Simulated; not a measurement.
# Sc (P6_3/mmc, 2 atoms in the cell): optical mode 1 E2g against strain, fitted and tested on a withheld row

System: Sc (P6_3/mmc, 2 atoms in the cell), 2 Sc in the cell. From the study “Sc (P6_3/mmc, 2 atoms in the cell): modes against uniaxial strain along c”.

Method: DFT PBEsol, scalar-relativistic, plane waves, PAW; PAW set soft_1. Settings shared by all rows: cutoff 420 eV, 15×15×8 k-mesh. These are harmonic frequencies at zero temperature: anharmonic shifts, linewidths and thermal expansion are left out. The PAW files were made for PBE; the program adapts parts of them to the functional of the run, but their partial waves stay those of PBE, an approximation that was not tested in this session. Only the zone centre was solved, so an instability at another wavevector cannot show here.

Optical modes are counted from below at rest and tracked from member to member by their patterns, and modes that stay within 0.3 cm⁻¹ of each other stand once; labels, where given, are those at rest; the edges not held and the atoms are relaxed in each cell; all runs use 15×15×8 k points and Methfessel-Paxton smearing of 0.2 eV.

Computed values, one withheld:

| strain (%) | optical mode 1 E2g (cm⁻¹) |
| --- | --- |
| -4 | 146.62 |
| -3 | 143.80 |
| -2 | 140.92 |
| -1 | ? |
| 0 | 135.08 |
| 1 | 132.14 |
| 2 | 129.19 |
| 3 | 126.25 |
| 4 | 123.31 |

**Question.** Choose a law, fit it, and give the withheld optical mode 1 E2g (strain = -1 %).

**Law.** A mode that keeps its pattern shifts smoothly with strain, linearly at first; a cubic holds the slope and its change. In symbols, ω = c0 + c1 x + c2 x² + c3 x³, x in %, with optical mode 1 E2g in cm⁻¹.

**Fit.** Least squares on 8 rows gives c0 = 135.085, c1 = -2.939, c2 = -0.0072732 and c3 = 0.0015763.

| strain (%) | computed | fit | computed − fit |
| --- | --- | --- | --- |
| -4 | 146.62 | 146.624 | -0.004 |
| -3 | 143.80 | 143.794 | 0.006 |
| -2 | 140.92 | 140.921 | -0.001 |
| 0 | 135.08 | 135.085 | -0.005 |
| 1 | 132.14 | 132.140 | 0.000 |
| 2 | 129.19 | 129.191 | -0.001 |
| 3 | 126.25 | 126.245 | 0.005 |
| 4 | 123.31 | 123.314 | -0.004 |

At zero strain the mode shifts by -2.94 cm⁻¹, or -2.18 %, for each percent of strain.

**Prediction.** At strain = -1 % the law predicts 138.015 cm⁻¹. The computed value is 138.01 cm⁻¹, within one unit of its last digit of the prediction. The row lies between fitted rows, so this is an interpolation. The miss is of the size of the rounding of the printed values.

Wall times in the study that this comes from, which may hold more runs than are used here (PBEsol, Sc, 2 atoms, k-mesh 15×15×8, cutoff 420 eV), all on 4 threads of Intel Xeon at 2.50GHz (Skylake/Cascade Lake), shared host:

| run | runs | wall time |
| --- | --- | --- |
| cell relaxation | 10 | 13 to 31 s each |
| DFPT phonons | 9 | 33 to 44 s each |

[Hosts, paths, dates, database ids (printed as entryN), source tags and the programs' standing remarks are cut or masked in the printed files.]
